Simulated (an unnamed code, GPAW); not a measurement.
## AlBiS3 (model structure): what the settings do to the optical spectrum

Settings are changed, step by step, from a base run on AlBiS3 (model structure). The structure is a model built here, which may or may not match a known phase. It was built so: All Fe replaced by Al and O replaced by S in the R-3m structure of FeBiO3. The cell is first relaxed with the unnamed code.

Program: GPAW 26.7.0. Level of theory: DFT, RPBE, plane-wave PAW (GPAW data sets), scalar-relativistic, RPA, optical limit. Results are calculated unless marked as measured.

Most raw output is cut from this account.

## 1. The starting structure

Symmetry: R-3m, No. 166, trigonal system. The conventional cell has a = 6.681 Å, b = 6.681 Å, c = 8.268 Å, α = 90.00°, β = 90.00°, γ = 120.00°. Nearest to Bi lie 12 S at 3.34 to 3.36 Å. Nearest to S lie 2 Al at 2.37 Å. Al has 6 S at 2.37 Å nearest. All Fe replaced by Al and O replaced by S in the R-3m structure of FeBiO3. Farther neighbours and most contacts between anions are not listed.

Coordinates:

```cif
data_structure
_symmetry_space_group_name_H-M 'P 1'
_symmetry_Int_Tables_number 1
_cell_length_a 4.7407
_cell_length_b 4.7407
_cell_length_c 4.7407
_cell_angle_alpha 89.600
_cell_angle_beta 89.600
_cell_angle_gamma 89.600
_cell_volume 106.54
loop_
_atom_site_label
_atom_site_type_symbol
_atom_site_fract_x
_atom_site_fract_y
_atom_site_fract_z
_atom_site_occupancy
Bi1 Bi 0.00000 0.00000 0.00000 1
S2 S 0.50000 0.50000 0.00000 1
S3 S 0.50000 0.00000 0.50000 1
S4 S 0.00000 0.50000 0.50000 1
Al5 Al 0.50000 0.50000 0.50000 1
```

## 2. Relaxation

Spectra hang on bond lengths, so the cell is first brought to its minimum.

This step: DFT, RPBE, plane-wave PAW, default files, scalar-relativistic, relaxation (unnamed code).

input.yaml reads:

```yaml
crystal:
  lattice:
    - [3.34049212, 1.92863403, 2.7561132]
    - [-3.34049212, 1.92863403, 2.7561132]
    - [0.0, -3.85726806, 2.7561132]
  atoms:
    - { symbol: Bi, position: [0.0, 0.0, 0.0] }
    - { symbol: S, position: [0.5, 0.5, 0.0] }
    - { symbol: S, position: [0.5, 0.0, 0.5] }
    - { symbol: S, position: [0.0, 0.5, 0.5] }
    - { symbol: Al, position: [0.5, 0.5, 0.5] }
kpoints:
  mp_grid: { grid: [5, 5, 5] }
scf:
  occupations: { method: fermi_dirac, width: 0.05 }
hamiltonian:
  xc: rpbe
output:
  forces: true
  stress: true
relax:
  f_tol: 0.02
  max_steps: 50
  cell: {}
```

Launch:

```bash
dft run input.yaml --threads 1 --pin off --max-ram 4096MiB --backend cpu --events-out ev --progress --plain --runs-dir out
```

Elapsed: 8.2 s, on 1 thread of Arm Neoverse V2, shared host; peak memory 0.36 GiB.

Step by step:

| step | energy less that of the first step (eV) | largest force component (eV/Å) | pressure (GPa) | volume (Å³) |
| --- | --- | --- | --- | --- |
| 1 | 0.0000 | 0.0000 | -1.44 | 106.54 |
| 2 | -0.0115 | 0.0000 | -0.26 | 104.73 |
| 3 | -0.0119 | 0.0000 | 0.01 | 104.34 |
| 4* | -0.0116 | 0.0000 | 0.01 | 104.34 |

Relaxation steps marked * repeat the geometry before them on a plane-wave basis chosen anew for their cell, so energy and pressure can jump there.

The run keeps the 12 symmetry operations that it works with, so distortions that break them were not tested.

```csv
cell as run,before,after,change
a (Å),4.741,4.708,-0.7 %
b (Å),4.741,4.708,-0.7 %
c (Å),4.741,4.708,-0.7 %
α (°),89.60,90.00,+0.4 %
β (°),89.60,90.00,+0.4 %
γ (°),89.60,90.00,+0.4 %
volume (Å³/atom),21.31,20.87,-2.1 %
```

Final coordinates:

```xyz
5
Lattice="3.3290 1.9220 2.7179 -3.3290 1.9220 2.7179 0.0000 -3.8439 2.7179" Properties=species:S:1:pos:R:3 pbc="T T T"
Bi    0.0000    0.0000    0.0000
S     0.0000    1.9220    2.7179
S     1.6645   -0.9610    2.7179
S    -1.6645   -0.9610    2.7179
Al    0.0000    0.0000    4.0768
```

The relaxation ends with a pressure of 0.01 GPa.

## 3. Ground state

The self-consistent density comes first; it also tells whether there is a gap, which decides the occupations and the need for a Drude term.

This step: DFT, RPBE, plane-wave PAW (GPAW data sets), scalar-relativistic, ground state (GPAW 26.7.0).

gs.py reads:

```python
from ase import Atoms
from ase.dft.bandgap import bandgap
from gpaw import GPAW, PW, FermiDirac

atoms = Atoms(['Bi', 'S', 'S', 'S', 'Al'],
              cell=[[3.32895297, 1.92197190, 2.71787799],
                    [-3.32895297, 1.92197190, 2.71787799],
                    [0.00000000, -3.84394379, 2.71787799]],
              scaled_positions=[[1.00000000, 1.00000000, 1.00000000],
                                [0.50000000, 0.50000000, 1.00000000],
                                [0.50000000, 0.00000000, 0.50000000],
                                [0.00000000, 0.50000000, 0.50000000],
                                [0.50000000, 0.50000000, 0.50000000]],
              pbc=[True, True, True])
atoms.calc = GPAW(mode=PW(500), xc='RPBE', kpts={'size': (5, 5, 5), 'gamma': True},
                  occupations=FermiDirac(0.05), maxiter=150, txt='gs.txt')
print('energy (eV)', atoms.get_potential_energy())
print('Fermi level (eV)', atoms.calc.get_fermi_level())
print('valence electrons', atoms.calc.get_number_of_electrons())
print('gap (eV)', bandgap(atoms.calc, output=None)[0])
print('direct gap (eV)', bandgap(atoms.calc, direct=True, output=None)[0])
atoms.calc.write('gs.gpw')
```

Launch:

```bash
OMP_NUM_THREADS=1 python gs.py
```

This step gave:

| Property | Result |
| --- | --- |
| energy | -20.27 eV |
| Fermi energy | 6.432 eV |
| electrons | 36 |

There are states at the Fermi level within the smearing, so the occupations stay smeared and the carriers get a Drude term.

## 4. Bands for the response

At the fixed density, many empty bands are solved on the mesh of the response, since the spectrum sums over them.

This step: DFT, RPBE, plane-wave PAW (GPAW data sets), scalar-relativistic, bands at fixed density (GPAW 26.7.0).

nscf.py reads:

```python
from ase.dft.bandgap import bandgap
from gpaw import GPAW, FermiDirac

calc = GPAW('gs.gpw').fixed_density(kpts={'size': (8, 8, 8), 'gamma': True}, nbands=59, convergence={'bands': 53},
                                    occupations=FermiDirac(0.05), txt='nscf.txt')
print('gap (eV)', bandgap(calc, output=None)[0])
print('direct gap (eV)', bandgap(calc, direct=True, output=None)[0])
print('top band over the Fermi level (eV)', min(calc.get_eigenvalues(kpt=k)[52] for k in range(len(calc.get_ibz_k_points()))) - calc.get_fermi_level())
calc.write('full.gpw', mode='all')
```

Launch:

```bash
OMP_NUM_THREADS=1 python nscf.py
```

## 5. Dielectric function, RPA

Local fields let the induced charge screen the field inside the cell, which as a rule lowers ε, most along directions where the density is uneven.

This step: DFT, RPBE, plane-wave PAW (GPAW data sets), scalar-relativistic, RPA, optical limit (GPAW 26.7.0).

df.py reads:

```python
from gpaw.response.df import DielectricFunction

df = DielectricFunction('full.gpw', frequencies={'type': 'nonlinear', 'domega0': 0.03, 'omega2': 8},
                        ecut=80,
                        eta=0.1,
                        nbands=53,
                        rate=0.05,
                        txt='df.txt')
for direction in ['x', 'z']:
    df.get_dielectric_function(xc='RPA', direction=direction, filename=f'df_{direction}.csv')
```

Launch:

```bash
OMP_NUM_THREADS=1 python df.py
```

The Im ε, E ∥ x or z has structure finer than the step of the table below, so its rows give means over 0.5 eV, whole bins alone (the curve runs from 0.305 to 20.2 eV). Peaks (eV: height): 1.18: 14.4, 1.52: 14.6, 1.84: 15.2, 2.78: 17.0, 6.87: 8.56.

Sum at mesh points, not converged in k. The Im ε, E ∥ x or z by photon energy; means over each step:

```
photon energy (eV)  Im ε, E ∥ x or z
               1.0              13.0
               1.5              12.8
               2.0              14.0
               2.5              15.8
               3.0              13.8
               3.5              11.0
               4.0              6.92
               4.5              6.22
               5.0              3.38
               5.5              2.79
               6.0              3.55
               6.5              5.37
               7.0              7.12
               7.5              4.69
               8.0              4.51
               8.5              4.50
               9.0              3.07
               9.5              2.59
              10.0              2.33
              10.5              1.92
              11.0              1.97
              11.5              1.85
              12.0              1.61
              12.5              1.45
              13.0              1.61
              13.5              1.52
              14.0              1.14
              14.5              1.02
              15.0             0.826
              15.5             0.685
              16.0             0.643
              16.5             0.601
              17.0             0.568
              17.5             0.469
              18.0             0.445
              18.5             0.411
              19.0             0.383
              19.5             0.341
```

## 6. Broadening, 0.5 eV

Only the lines' width or shape changes, not the transitions.

df.py reads:

```python
from gpaw.response.df import DielectricFunction

df = DielectricFunction('full.gpw', frequencies={'type': 'nonlinear', 'domega0': 0.03, 'omega2': 8},
                        ecut=80,
                        eta=0.5,
                        nbands=53,
                        rate=0.05,
                        txt='df.txt')
for direction in ['x']:
    df.get_dielectric_function(xc='RPA', direction=direction, filename=f'df_{direction}.csv')
```

Launch:

```bash
OMP_NUM_THREADS=1 python df.py
```

The Im ε has structure finer than the step of the table below, so its rows give means over 1 eV, whole bins alone (the curve runs from 0.305 to 20.2 eV). Peaks (eV: height): base run 1.2: 14.4, 1.5: 14.6, 1.8: 15.2, 2.8: 17.0, 6.9: 8.56; broadening, 0.5 eV 2.6: 12.2, 6.9: 5.42.

The runs together. The Im ε by photon energy; means over each step:

```csv
photon energy (eV),base run,"broadening, 0.5 eV"
1,12.5,10.5
2,13.9,11.5
3,13.9,11.2
4,7.85,7.44
5,3.88,4.57
6,3.68,4.18
7,6.19,5.16
8,4.60,4.30
9,3.22,3.26
10,2.26,2.40
11,1.93,1.98
12,1.61,1.69
13,1.55,1.51
14,1.21,1.22
15,0.838,0.907
16,0.646,0.711
17,0.551,0.593
18,0.439,0.488
19,0.384,0.417
```

## 7. A changed input

In this try the input is made faulty on purpose, to show what that does.

df.py: that of step 6 with these lines changed.

```diff
@@ -4,4 +4,4 @@
                         ecut=80,
-                        eta=0.5,
-                        nbands=53,
+                        eta=0.1,
+                        nbands=19,
                         rate=0.05,
```

Launch:

```bash
OMP_NUM_THREADS=1 python df.py
```

The run finished. A setting was moved off its sound value on purpose, so it serves as a test and not as the result.

The fault put into the input: too few bands in the response.

The base run's input doesn't have this fault.

The Im ε has structure finer than the step of the table below, so its rows give means over 0.5 eV, whole bins alone (the curve runs from 0.305 to 20.2 eV). Peaks (eV: height): sound run 1.18: 14.4, 1.52: 14.6, 1.84: 15.2, 2.78: 17.0, 6.87: 8.56; this run 1.18: 13.5, 1.52: 13.2, 1.80: 13.7.

The runs together. The Im ε by photon energy; means over each step:

| photon energy (eV) | sound run | this run |
| --- | --- | --- |
| 1.0 | 13.0 | 12.4 |
| 1.5 | 12.8 | 11.6 |
| 2.0 | 14.0 | 12.1 |
| 2.5 | 15.8 | 11.3 |
| 3.0 | 13.8 | 6.49 |
| 3.5 | 11.0 | 4.06 |
| 4.0 | 6.92 | 1.54 |
| 4.5 | 6.22 | 0.962 |
| 5.0 | 3.38 | 0.510 |
| 5.5 | 2.79 | 0.434 |
| 6.0 | 3.55 | 0.402 |
| 6.5 | 5.37 | 0.507 |
| 7.0 | 7.12 | 0.183 |
| 7.5 | 4.69 | 0.0609 |
| 8.0 | 4.51 | 0.0529 |
| 8.5 | 4.50 | 0.0311 |
| 9.0 | 3.07 | 0.0249 |
| 9.5 | 2.59 | 0.0207 |
| 10.0 | 2.33 | 0.0236 |
| 10.5 | 1.92 | 0.0680 |
| 11.0 | 1.97 | 0.136 |
| 11.5 | 1.85 | 0.285 |
| 12.0 | 1.61 | 0.230 |
| 12.5 | 1.45 | 0.181 |
| 13.0 | 1.61 | 0.118 |
| 13.5 | 1.52 | 0.0793 |
| 14.0 | 1.14 | 0.0516 |
| 14.5 | 1.02 | 0.0300 |
| 15.0 | 0.826 | 0.0219 |
| 15.5 | 0.685 | 0.0134 |
| 16.0 | 0.643 | 0.00514 |
| 16.5 | 0.601 | 0.00392 |
| 17.0 | 0.568 | 0.00333 |
| 17.5 | 0.469 | 0.00293 |
| 18.0 | 0.445 | 0.00263 |
| 18.5 | 0.411 | 0.00240 |
| 19.0 | 0.383 | 0.00221 |
| 19.5 | 0.341 | 0.00207 |

## 8. Local-field cutoff, 130 eV

The size of the dielectric matrix is changed.

df.py reads:

```python
from gpaw.response.df import DielectricFunction

df = DielectricFunction('full.gpw', frequencies={'type': 'nonlinear', 'domega0': 0.03, 'omega2': 8},
                        ecut=130,
                        eta=0.1,
                        nbands=53,
                        rate=0.05,
                        txt='df.txt')
for direction in ['z']:
    df.get_dielectric_function(xc='RPA', direction=direction, filename=f'df_{direction}.csv')
```

Launch:

```bash
OMP_NUM_THREADS=1 python df.py
```

The Im ε has structure finer than the step of the table below, so its rows give means over 0.5 eV, whole bins alone (the curve runs from 0.305 to 20.2 eV). Peaks (eV: height): base run 1.18: 14.4, 1.52: 14.6, 1.84: 15.2, 2.78: 17.0, 6.87: 8.56; local-field cutoff, 130 eV 1.18: 14.3, 1.52: 14.6, 1.84: 15.2, 2.78: 17.0, 6.87: 8.55.

The runs together. The Im ε by photon energy; means over each step:

| photon energy (eV) | base run | local-field cutoff, 130 eV |
| --- | --- | --- |
| 1.0 | 13.0 | 13.0 |
| 1.5 | 12.8 | 12.8 |
| 2.0 | 14.0 | 14.0 |
| 2.5 | 15.8 | 15.8 |
| 3.0 | 13.8 | 13.8 |
| 3.5 | 11.0 | 11.0 |
| 4.0 | 6.92 | 6.91 |
| 4.5 | 6.22 | 6.21 |
| 5.0 | 3.38 | 3.38 |
| 5.5 | 2.79 | 2.79 |
| 6.0 | 3.55 | 3.54 |
| 6.5 | 5.37 | 5.37 |
| 7.0 | 7.12 | 7.12 |
| 7.5 | 4.69 | 4.69 |
| 8.0 | 4.51 | 4.50 |
| 8.5 | 4.50 | 4.50 |
| 9.0 | 3.07 | 3.07 |
| 9.5 | 2.59 | 2.59 |
| 10.0 | 2.33 | 2.33 |
| 10.5 | 1.92 | 1.92 |
| 11.0 | 1.97 | 1.97 |
| 11.5 | 1.85 | 1.85 |
| 12.0 | 1.61 | 1.61 |
| 12.5 | 1.45 | 1.45 |
| 13.0 | 1.61 | 1.60 |
| 13.5 | 1.52 | 1.53 |
| 14.0 | 1.14 | 1.15 |
| 14.5 | 1.02 | 1.03 |
| 15.0 | 0.827 | 0.829 |
| 15.5 | 0.685 | 0.686 |
| 16.0 | 0.643 | 0.642 |
| 16.5 | 0.601 | 0.601 |
| 17.0 | 0.568 | 0.569 |
| 17.5 | 0.469 | 0.469 |
| 18.0 | 0.445 | 0.445 |
| 18.5 | 0.411 | 0.413 |
| 19.0 | 0.383 | 0.385 |
| 19.5 | 0.341 | 0.342 |

## 9. Summary of results

In words: The carriers' damping of 0.05 eV is typed, not computed; it shapes the response at the lowest energies. Spin-orbit coupling is left out although heavy atoms are present. The curves end at 20 eV, about where the summed bands run out. GPAW's carrier term has the form −ωp²/(ω + i·rate)², which damps like twice the rate and fails at low energy, so the curves leave the lowest energies out. In the base run the sum runs over mesh points 0.17 Å⁻¹ apart with no interpolation, so peaks are partly noise of the mesh, and the Drude plasma energy, a sum over the Fermi surface, isn't converged.

[Machine, clock and banner lines and Python warnings are left out of the logs.]

[Logs are printed without paths, hosts, clocks, repeated set-up lines and the standing remarks that a program may print on its own settings, such as how far it seeks lower states.]

[Hosts, paths, dates, database ids (printed as entryN), source tags and the programs' standing remarks are cut or masked in the printed files.]
